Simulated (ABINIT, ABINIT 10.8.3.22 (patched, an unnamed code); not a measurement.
**Quasiparticle gap of CsI (Pm-3m) in ABINIT**

Aim: the G0W0 gap of CsI (Pm-3m) on LDA, step by step.

Method: LDA and many-body steps on it, plane waves, in ABINIT 10.8.3.22 (patched build).

### Step 1. Set-up

Symmetry: Pm-3m, No. 221, cubic system. The conventional cell has a = 4.567 Å, b = 4.567 Å, c = 4.567 Å, α = 90.00°, β = 90.00°, γ = 90.00°. Nearest to Cs lie 8 I at 3.95 Å. Nearest to I lie 8 Cs at 3.95 Å. Farther neighbours and most contacts between anions are not listed.

The cell and positions come from the Crystallography Open Database and are kept as given unless a step says otherwise. Spin-orbit coupling is left out unless a step names it.

### Step 2. Ground state

This step: ABINIT 10.8.3.22 (patched build); DFT, LDA, plane waves, norm-conserving pseudopotentials.

The ground-state density comes first.

run.abi reads:

```
acell 3*1.0 Angstrom
rprim 
  4.566700000000 0.000000000000 0.000000000000
  0.000000000000 4.566700000000 0.000000000000
  0.000000000000 0.000000000000 4.566700000000
ntypat 2
znucl 55 53
natom 2
typat 1 2
xred 
  0.000000000000 0.000000000000 0.000000000000
  0.500000000000 0.500000000000 0.500000000000
pp_dirpath "pseudos"
pseudos "Cs.upf, I.upf"
ecut 31
ngkpt 4 4 4
nshiftk 1
shiftk 0 0 0
kptopt 1
chksymbreak 0
nband 13
occopt 1
tolvrs 1e-10
nstep 60
prtwf 0
optforces 0
optstress 0
indata_prefix "in"
outdata_prefix "out"
tmpdata_prefix "tmp"
```

Started as:

```console
$ abinit run.abi > log
```

Numbers of over 12 decimals in the logs are rounded to 6 here.

The program printed:

```text
.Version 10.8.3.22 of ABINIT. v10.8.2 released Aug 2026.

 Symmetries : space group Pm -3 m (#221); Bravais cP (primitive cubic)
================================================================================
 Values of the parameters that define the memory need of the present run
     intxc =       0    ionmov =       0      iscf =       7    lmnmax =       8
     lnmax =       8     mgfft =      45  mpssoang =       4    mqgrid =    3001
     natom =       2  nloc_mem =       1    nspden =       1   nspinor =       1
    nsppol =       1      nsym =      48    n1xccc =    2501    ntypat =       2
    occopt =       1   xclevel =       1
-    mband =          13        mffmem =           1         mkmem =          10
       mpw =        5320          nfft =       91125          nkpt =          10
================================================================================
  Rough estimation (10% accuracy) of disk space for files :
================================================================================

--------------------------------------------------------------------------------
------------- Echo of variables that govern the present computation ------------
--------------------------------------------------------------------------------
 -outvars: echo values of preprocessed input variables --------
            acell      1.8897261259E+00  1.8897261259E+00  1.8897261259E+00 Bohr

      chksymbreak           0
             ecut      3.10000000E+01 Hartree
-          fftalg         112

              ixc       -1012
              kpt      0.00000000E+00  0.00000000E+00  0.00000000E+00
                       2.50000000E-01  0.00000000E+00  0.00000000E+00
                       5.00000000E-01  0.00000000E+00  0.00000000E+00
                       2.50000000E-01  2.50000000E-01  0.00000000E+00
                       5.00000000E-01  2.50000000E-01  0.00000000E+00
                       5.00000000E-01  5.00000000E-01  0.00000000E+00
                       2.50000000E-01  2.50000000E-01  2.50000000E-01
                       5.00000000E-01  2.50000000E-01  2.50000000E-01
                       5.00000000E-01  5.00000000E-01  2.50000000E-01
                       5.00000000E-01  5.00000000E-01  5.00000000E-01
         kptrlatt        4    0    0      0    4    0      0    0    4
          kptrlen      3.45192492E+01
P           mkmem          10
            natom           2
            nband          13
            ngfft          45      45      45
             nkpt          10
            nstep          60
             nsym          48
           ntypat           2
              occ      2.000000  2.000000  2.000000  2.000000  2.000000  2.000000
                       2.000000  2.000000  0.000000  0.000000  0.000000  0.000000
                       0.000000
        optforces           0
        optstress           0
            prtwf           0
            rprim      4.5667000000E+00  0.0000000000E+00  0.0000000000E+00
                       0.0000000000E+00  4.5667000000E+00  0.0000000000E+00
[...]
spgroup         221

           tolvrs      1.00000000E-10

             xred      0.0000000000E+00  0.0000000000E+00  0.0000000000E+00
[...]
znucl       55.00000   53.00000

================================================================================

 chkinp: Checking input parameters for consistency.

================================================================================
== DATASET  1 ==================================================================
-   mpi_nproc: 1, omp_nthreads: -1 (-1 if OMP is not activated)

--- !DatasetInfo
iteration_state: {dtset: 1, }
dimensions: {natom: 2, nkpt: 10, mband: 13, nsppol: 1, nspinor: 1, nspden: 1, mpw: 5320, }
cutoff_energies: {ecut:  31.0, pawecutdg:  -1.0, }
electrons: {nelect:   1.60000000E+01, charge:   0.00000000E+00, occopt:   1.00000000E+00, tsmear:   1.00000000E-02, }

 Real(R)+Recip(G) space primitive vectors, cartesian coordinates (Bohr,Bohr^-1):
 R(1)=  8.6298123  0.0000000  0.0000000  G(1)=  0.1158774  0.0000000  0.0000000
 R(2)=  0.0000000  8.6298123  0.0000000  G(2)=  0.0000000  0.1158774  0.0000000
 R(3)=  0.0000000  0.0000000  8.6298123  G(3)=  0.0000000  0.0000000  0.1158774
 Unit cell volume ucvol=  6.4269371E+02 bohr^3
 Angles (23,13,12)=  9.00000000E+01  9.00000000E+01  9.00000000E+01 degrees

 getcut: wavevector=  0.0000  0.0000  0.0000  ngfft=  45  45  45
         ecut(hartree)=     31.000   => boxcut(ratio)=   2.03425

--- Pseudopotential description ------------------------------------------------
- Cs Generated using ONCVPSP code by D. R. Hamann
- 55.00000   9.00000  201201                  znucl, zion, pspdat
12 -1012 3 -1 2328                            pspcod,pspxc,lmax,lloc,mmax
     nproj     2     2     2     2
  pspatm : epsatm=   21.68725381
         --- l  ekb(1:nproj) -->
[...]
pspatm: atomic psp has been read  and splines computed

- I Generated using ONCVPSP code by D. R. Hamann
- 53.00000   7.00000  180309                  znucl, zion, pspdat
12 -1012 2 -1 1182                            pspcod,pspxc,lmax,lloc,mmax
     nproj     2     2     2     0
  pspatm : epsatm=   17.18700033
         --- l  ekb(1:nproj) -->
[...]
2    4.094654    0.714134
 pspatm: atomic psp has been read  and splines computed

   6.21988066E+02                                ecore*ucvol(ha*bohr**3)
--------------------------------------------------------------------------------

_setup2: Arith. and geom. avg. npw (full set) are    5296.047    5296.008

================================================================================

--- !BeginCycle
iteration_state: {dtset: 1, }
solver: {iscf: 7, nstep: 60, nline: 4, wfoptalg: 0, }
tolerances: {tolvrs: 1.00E-10, }

     iter   Etot(hartree)      deltaE(h)  residm     vres2
 ETOT  1  -36.551302965490    -3.655E+01 1.536E-02 6.639E+01
 ETOT  2  -36.567811137688    -1.651E-02 1.413E-03 1.973E+00
 ETOT  3  -36.567904968200    -9.383E-05 6.802E-04 3.553E-01
 ETOT  4  -36.567923930794    -1.896E-05 2.493E-04 6.054E-03
 ETOT  5  -36.567924363243    -4.324E-07 1.382E-04 2.723E-05
 ETOT  6  -36.567924381809    -1.857E-08 6.628E-05 3.921E-07
 ETOT  7  -36.567924383323    -1.514E-09 2.705E-05 4.312E-08
 ETOT  8  -36.567924383469    -1.460E-10 2.088E-05 4.111E-10
 ETOT  9  -36.567924383484    -1.503E-11 5.351E-06 1.646E-10
 ETOT 10  -36.567924383486    -1.720E-12 7.317E-06 4.527E-12

 At SCF step   10       vres2   =  4.53E-12 < tolvrs=  1.00E-10 =>converged.

--- !ResultsGS
iteration_state: {dtset: 1, }
comment   : Summary of ground state results
lattice_vectors:
- [  8.6298123,   0.0000000,   0.0000000, ]
- [  0.0000000,   8.6298123,   0.0000000, ]
- [  0.0000000,   0.0000000,   8.6298123, ]
lattice_lengths: [   8.62981,    8.62981,    8.62981, ]
lattice_angles: [ 90.000,  90.000,  90.000, ] # degrees, (23, 13, 12)
lattice_volume:   6.4269371E+02
convergence: {deltae: -1.720E-12, res2:  4.527E-12, residm:  7.317E-06, diffor:  0.000E+00, }
etotal    :  -3.65679244E+01
entropy   :   0.00000000E+00
fermie    :   4.48929703E-02
cartesian_stress_tensor: null
pressure_GPa: null
xred      :
- [  0.0000E+00,   0.0000E+00,   0.0000E+00, Cs]
- [  5.0000E-01,   5.0000E-01,   5.0000E-01,  I]
cartesian_forces: null
force_length_stats: {min: null, max: null, mean: null, }

 Integrated electronic density in atomic spheres:
 ------------------------------------------------
 Atom  Sphere_radius  Integrated_density
    1        2.00000          4.46365716
    2        2.00000          2.91001893
================================================================================

 ----iterations are completed or convergence reached----

 Mean square residual over all n,k,spin=   77.325E-09; max=  73.166E-07
 reduced coordinates (array xred) for    2 atoms
       0.000000000000      0.000000000000      0.000000000000
       0.500000000000      0.500000000000      0.500000000000
 rms dE/dt=  0.0000E+00; max dE/dt=  0.0000E+00; dE/dt below (all hartree)
    1       0.000000000000      0.000000000000      0.000000000000
    2       0.000000000000      0.000000000000      0.000000000000

 cartesian coordinates (angstrom) at end:
    1      0.000000     0.000000     0.000000
    2      2.283350     2.283350     2.283350
 length scales=  1.889726125908  1.889726125908  1.889726125908 bohr
              =  1.000000000000  1.000000000000  1.000000000000 angstroms
 prteigrs : about to open file out_EIG
 Fermi (or HOMO) energy (hartree) =   0.04489   Average Vxc (hartree)=  -0.30224
 Eigenvalues (hartree) for nkpt=  10  k points:
 kpt#   1, nband= 13, wtk=  0.01563, kpt=  0.0000  0.0000  0.0000 (reduced coord)
  -0.70512   -0.35072   -0.21357   -0.21357   -0.21357    0.04165    0.04165    0.04165
   0.17439    0.19144    0.19144    0.32851    0.32851
 prteigrs : prtvol=0 or 1, do not print more k-points.

--- !EnergyTerms
iteration_state     : {dtset: 1, }
comment             : Components of total free energy in Hartree
kinetic             :  8.32094498318455E+00
hartree             :  4.03842975830786E+00
xc                  : -1.08595250136663E+01
Ewald energy        : -2.72249608835930E+01
psp_core            :  9.67783030749787E-01
local_psp           : -1.72078403199171E+01
non_local_psp       :  5.39724406144857E+00
total_energy        : -3.65679243834856E+01
total_energy_eV     : -9.95063914612853E+02
band_energy         : -3.29455891553839E+00

== END DATASET(S) ==============================================================
================================================================================

 -outvars: echo values of variables after computation  --------
           etotal     -3.6567924383E+01
            nband          13
             nkpt          10
          spgroup         221
 [... the other variables as echoed above ...]

 Calculation completed.
```

The job ended after 16 s (1 MPI rank of Arm Neoverse V2, shared host; peak memory 0.08 GiB).

This step gave:

| Item | Value |
| --- | --- |
| total energy | -995.0639 eV |
| gap | 3.524 eV |
| k of the valence top | 0.5, 0.5, 0 |
| k of the conduction bottom | 0, 0, 0 |
| least direct gap | 3.612 eV |

The gap is indirect, with the least direct gap 0.09 eV higher.

### Step 3. Bands along the symmetry lines

The cheap functional maps the bands first; the places of the edges decide which points the dearer methods must see.

run.abi reads:

```
acell 3*1.0 Angstrom
rprim 
  4.566700000000 0.000000000000 0.000000000000
  0.000000000000 4.566700000000 0.000000000000
  0.000000000000 0.000000000000 4.566700000000
ntypat 2
znucl 55 53
natom 2
typat 1 2
xred 
  0.000000000000 0.000000000000 0.000000000000
  0.500000000000 0.500000000000 0.500000000000
pp_dirpath "pseudos"
pseudos "Cs.upf, I.upf"
ecut 31
iscf -2
irdden 1
kptopt 0
nkpt 50
kpt 
  0.00000000 0.00000000 0.00000000
  0.00000000 0.06250000 0.00000000
  0.00000000 0.12500000 0.00000000
  0.00000000 0.18750000 0.00000000
  0.00000000 0.25000000 0.00000000
  0.00000000 0.31250000 0.00000000
  0.00000000 0.37500000 0.00000000
  0.00000000 0.43750000 0.00000000
  0.00000000 0.50000000 0.00000000
  0.06250000 0.50000000 0.00000000
  0.12500000 0.50000000 0.00000000
  0.18750000 0.50000000 0.00000000
  0.25000000 0.50000000 0.00000000
  0.31250000 0.50000000 0.00000000
  0.37500000 0.50000000 0.00000000
  0.43750000 0.50000000 0.00000000
  0.50000000 0.50000000 0.00000000
  0.43750000 0.43750000 0.00000000
  0.37500000 0.37500000 0.00000000
  0.31250000 0.31250000 0.00000000
  0.25000000 0.25000000 0.00000000
  0.18750000 0.18750000 0.00000000
  0.12500000 0.12500000 0.00000000
  0.06250000 0.06250000 0.00000000
  0.00000000 0.00000000 0.00000000
  0.06250000 0.06250000 0.06250000
  0.12500000 0.12500000 0.12500000
  0.18750000 0.18750000 0.18750000
  0.25000000 0.25000000 0.25000000
  0.31250000 0.31250000 0.31250000
  0.37500000 0.37500000 0.37500000
  0.43750000 0.43750000 0.43750000
  0.50000000 0.50000000 0.50000000
  0.43750000 0.50000000 0.43750000
  0.37500000 0.50000000 0.37500000
  0.31250000 0.50000000 0.31250000
  0.25000000 0.50000000 0.25000000
  0.18750000 0.50000000 0.18750000
  0.12500000 0.50000000 0.12500000
  0.06250000 0.50000000 0.06250000
  0.00000000 0.50000000 0.00000000
  0.50000000 0.50000000 0.50000000
  0.50000000 0.50000000 0.43750000
  0.50000000 0.50000000 0.37500000
  0.50000000 0.50000000 0.31250000
  0.50000000 0.50000000 0.25000000
  0.50000000 0.50000000 0.18750000
  0.50000000 0.50000000 0.12500000
  0.50000000 0.50000000 0.06250000
  0.50000000 0.50000000 0.00000000
istwfk *1
nband 15
nbdbuf 2
tolwfr 1e-08
nstep 40
prtwf 0
prtvol 0
indata_prefix "in"
outdata_prefix "out"
tmpdata_prefix "tmp"
```

Started as:

```console
$ abinit run.abi > log
```

The program printed:

```text
.Version 10.8.3.22 of ABINIT. v10.8.2 released Aug 2026.

 Symmetries : space group Pm -3 m (#221); Bravais cP (primitive cubic)
[... echo of the input left out ...]
== DATASET  1 ==================================================================
-   mpi_nproc: 1, omp_nthreads: -1 (-1 if OMP is not activated)

--- !DatasetInfo
iteration_state: {dtset: 1, }
dimensions: {natom: 2, nkpt: 50, mband: 15, nsppol: 1, nspinor: 1, nspden: 1, mpw: 5400, }
cutoff_energies: {ecut:  31.0, pawecutdg:  -1.0, }
electrons: {nelect:   1.60000000E+01, charge:   0.00000000E+00, occopt:   1.00000000E+00, tsmear:   1.00000000E-02, }

 Real(R)+Recip(G) space primitive vectors, cartesian coordinates (Bohr,Bohr^-1):
 R(1)=  8.6298123  0.0000000  0.0000000  G(1)=  0.1158774  0.0000000  0.0000000
 R(2)=  0.0000000  8.6298123  0.0000000  G(2)=  0.0000000  0.1158774  0.0000000
 R(3)=  0.0000000  0.0000000  8.6298123  G(3)=  0.0000000  0.0000000  0.1158774
 Unit cell volume ucvol=  6.4269371E+02 bohr^3
 Angles (23,13,12)=  9.00000000E+01  9.00000000E+01  9.00000000E+01 degrees

 getcut: wavevector=  0.0000  0.0000  0.0000  ngfft=  45  45  45
         ecut(hartree)=     31.000   => boxcut(ratio)=   2.03425

--- Pseudopotential description ------------------------------------------------
- Cs Generated using ONCVPSP code by D. R. Hamann
- 55.00000   9.00000  201201                  znucl, zion, pspdat
12 -1012 3 -1 2328                            pspcod,pspxc,lmax,lloc,mmax
     nproj     2     2     2     2
  pspatm : epsatm=   21.68725381
         --- l  ekb(1:nproj) -->
             0    6.247599    0.778427
             1    6.343167    0.797067
             2    3.778962    0.917083
[...]
pspatm: atomic psp has been read  and splines computed

- I Generated using ONCVPSP code by D. R. Hamann
- 53.00000   7.00000  180309                  znucl, zion, pspdat
12 -1012 2 -1 1182                            pspcod,pspxc,lmax,lloc,mmax
     nproj     2     2     2     0
  pspatm : epsatm=   17.18700033
         --- l  ekb(1:nproj) -->
[...]
pspatm: atomic psp has been read  and splines computed

--------------------------------------------------------------------------------

================================================================================
 prteigrs : about to open file out_EIG
 Non-SCF case, kpt    1 (  0.00000  0.00000  0.00000), residuals and eigenvalues=
  7.41E-09  7.78E-09  3.68E-09  5.34E-09  4.90E-09  3.58E-09  5.44E-09  8.18E-09
  5.53E-09  3.30E-09  9.59E-09  8.47E-09  9.68E-09  2.54E-08  2.38E-06
 -7.0512E-01 -3.5072E-01 -2.1357E-01 -2.1357E-01 -2.1357E-01  4.1655E-02
  4.1655E-02  4.1655E-02  1.7439E-01  1.9144E-01  1.9144E-01  3.2851E-01
[...]
Non-SCF case, kpt    2 (  0.00000  0.06250  0.00000), residuals and eigenvalues=
  9.01E-09  8.62E-09  8.49E-09  2.23E-09  7.77E-09  8.88E-09  7.24E-09  8.80E-09
[...]
9.92E-09  8.27E-09  4.15E-09  4.05E-09  8.19E-09  8.80E-09  7.61E-09  7.28E-09
  7.53E-09  4.63E-09  5.06E-09  8.04E-09  7.55E-09  9.18E-09  3.04E-08
[...]
Non-SCF case, kpt   49 (  0.50000  0.50000  0.06250), residuals and eigenvalues=
[...]
Non-SCF case, kpt   50 (  0.50000  0.50000  0.00000), residuals and eigenvalues=
[...]
-7.0335E-01 -3.4451E-01 -2.2774E-01 -2.2774E-01 -2.0957E-01  1.2860E-02
  1.2860E-02  4.4893E-02  1.9197E-01  2.1882E-01  2.6505E-01  2.6505E-01
[...]
--- !ResultsGS
iteration_state: {dtset: 1, }
comment   : Summary of ground state results
lattice_vectors:
- [  8.6298123,   0.0000000,   0.0000000, ]
- [  0.0000000,   8.6298123,   0.0000000, ]
- [  0.0000000,   0.0000000,   8.6298123, ]
lattice_lengths: [   8.62981,    8.62981,    8.62981, ]
lattice_angles: [ 90.000,  90.000,  90.000, ] # degrees, (23, 13, 12)
lattice_volume:   6.4269371E+02
convergence: {deltae:  0.000E+00, res2:  0.000E+00, residm:  9.965E-09, diffor:  0.000E+00, }
etotal    :  -3.65679244E+01
entropy   :   0.00000000E+00
fermie    :   4.48929703E-02
cartesian_stress_tensor: null
pressure_GPa: null
xred      :
- [  0.0000E+00,   0.0000E+00,   0.0000E+00, Cs]
- [  5.0000E-01,   5.0000E-01,   5.0000E-01,  I]
cartesian_forces: null
force_length_stats: {min: null, max: null, mean: null, }

 Integrated electronic density in atomic spheres:
 ------------------------------------------------
 Atom  Sphere_radius  Integrated_density
[...]
================================================================================

 ----iterations are completed or convergence reached----

 Mean square residual over all n,k,spin=   71.830E-10; max=  99.650E-10
 reduced coordinates (array xred) for    2 atoms
       0.000000000000      0.000000000000      0.000000000000
       0.500000000000      0.500000000000      0.500000000000

 cartesian coordinates (angstrom) at end:
    1      0.000000     0.000000     0.000000
    2      2.283350     2.283350     2.283350
 length scales=  1.889726125908  1.889726125908  1.889726125908 bohr
              =  1.000000000000  1.000000000000  1.000000000000 angstroms
 prteigrs : about to open file out_EIG
 Eigenvalues (hartree) for nkpt=  50  k points:
 kpt#   1, nband= 15, wtk=  1.00000, kpt=  0.0000  0.0000  0.0000 (reduced coord)
[...]
kpt#   2, nband= 15, wtk=  1.00000, kpt=  0.0000  0.0625  0.0000 (reduced coord)
[...]
kpt#   3, nband= 15, wtk=  1.00000, kpt=  0.0000  0.1250  0.0000 (reduced coord)
[...]
kpt#  49, nband= 15, wtk=  1.00000, kpt=  0.5000  0.5000  0.0625 (reduced coord)
  -0.70332   -0.34437   -0.22758   -0.22758   -0.21013    0.01218    0.01218    0.04228
   0.19475    0.22325    0.26572    0.26572    0.38597    0.38598    0.39419
 kpt#  50, nband= 15, wtk=  1.00000, kpt=  0.5000  0.5000  0.0000 (reduced coord)
  -0.70335   -0.34451   -0.22774   -0.22774   -0.20957    0.01286    0.01286    0.04489
   0.19197    0.21882    0.26505    0.26505    0.38700    0.38729    0.39435

== END DATASET(S) ==============================================================
================================================================================

 -outvars: echo values of variables after computation  --------
            nband          15
             nkpt          50
          spgroup         221
 [... the other variables as echoed above ...]

 Calculation completed.
```

Run time: 69 s. Hardware: 1 MPI rank; peak memory 0.12 GiB.

Numbers from this step:

| Item | Value |
| --- | --- |
| gap | 3.524 eV |
| k of the valence top | 0.5, 0.5, 0 |
| k of the conduction bottom | 0, 0, 0 |
| least direct gap | 3.612 eV |

The gap is 3.524 eV, as in the run before at this level.

Electronic bands along the path, in eV, zero at the top of the highest filled band; v1 is the highest filled band, c1 the lowest empty one:

```csv
point,v4,v3,v2,v1,c1,c2,c3,c4
Γ,-7.03,-0.09,-0.09,-0.09,3.52,3.99,3.99,7.72
halfway,-7.00,-0.98,-0.17,-0.17,4.35,4.70,5.24,7.57
X,-6.97,-1.62,-0.25,-0.25,5.01,6.23,6.50,6.58
halfway,-6.95,-1.25,-0.60,-0.13,4.73,5.33,6.67,6.70
M,-6.92,-0.87,-0.87,0.00,4.00,4.73,5.99,5.99
halfway,-6.97,-0.99,-0.56,-0.15,4.80,4.99,5.89,6.65
Γ,-7.03,-0.09,-0.09,-0.09,3.52,3.99,3.99,7.72
halfway,-7.10,-0.75,-0.71,-0.71,5.79,5.79,5.93,6.12
R,-7.30,-1.34,-1.34,-1.34,6.96,6.96,6.96,7.75
halfway,-7.14,-1.16,-0.86,-0.49,5.29,5.67,5.77,7.22
X,-6.97,-1.62,-0.25,-0.25,5.01,6.23,6.50,6.58
jump to R,-7.30,-1.34,-1.34,-1.34,6.96,6.96,6.96,7.75
halfway,-7.12,-1.11,-1.11,-0.77,5.13,6.22,6.29,6.29
M,-6.92,-0.87,-0.87,0.00,4.00,4.73,5.99,5.99
```

(Continued in part 2 of 2.)

[Paths, hosts, dates, memory and timing lines, banners, echoed tables and standing remarks are left out of the program output.]

[Logs are printed without paths, hosts, clocks, repeated set-up lines and the standing remarks that a program may print on its own settings, such as how far it seeks lower states.]

[Runs of the session that timed out or met a known fault of the program may be left out.]

[Hosts, paths, dates, database ids (printed as entryN), source tags and the programs' standing remarks are cut or masked in the printed files.]

[G0W0 gaps are taken among the corrected bands and points alone; a level outside them can change the order at an edge.]

[Where the unnamed code stands beside ABINIT at settings called matched, ABINIT's density can come from a denser mesh and the files from another edition; pairs whose starting gaps differed by over 0.03 eV were left out, so agreement reads better than it is.]
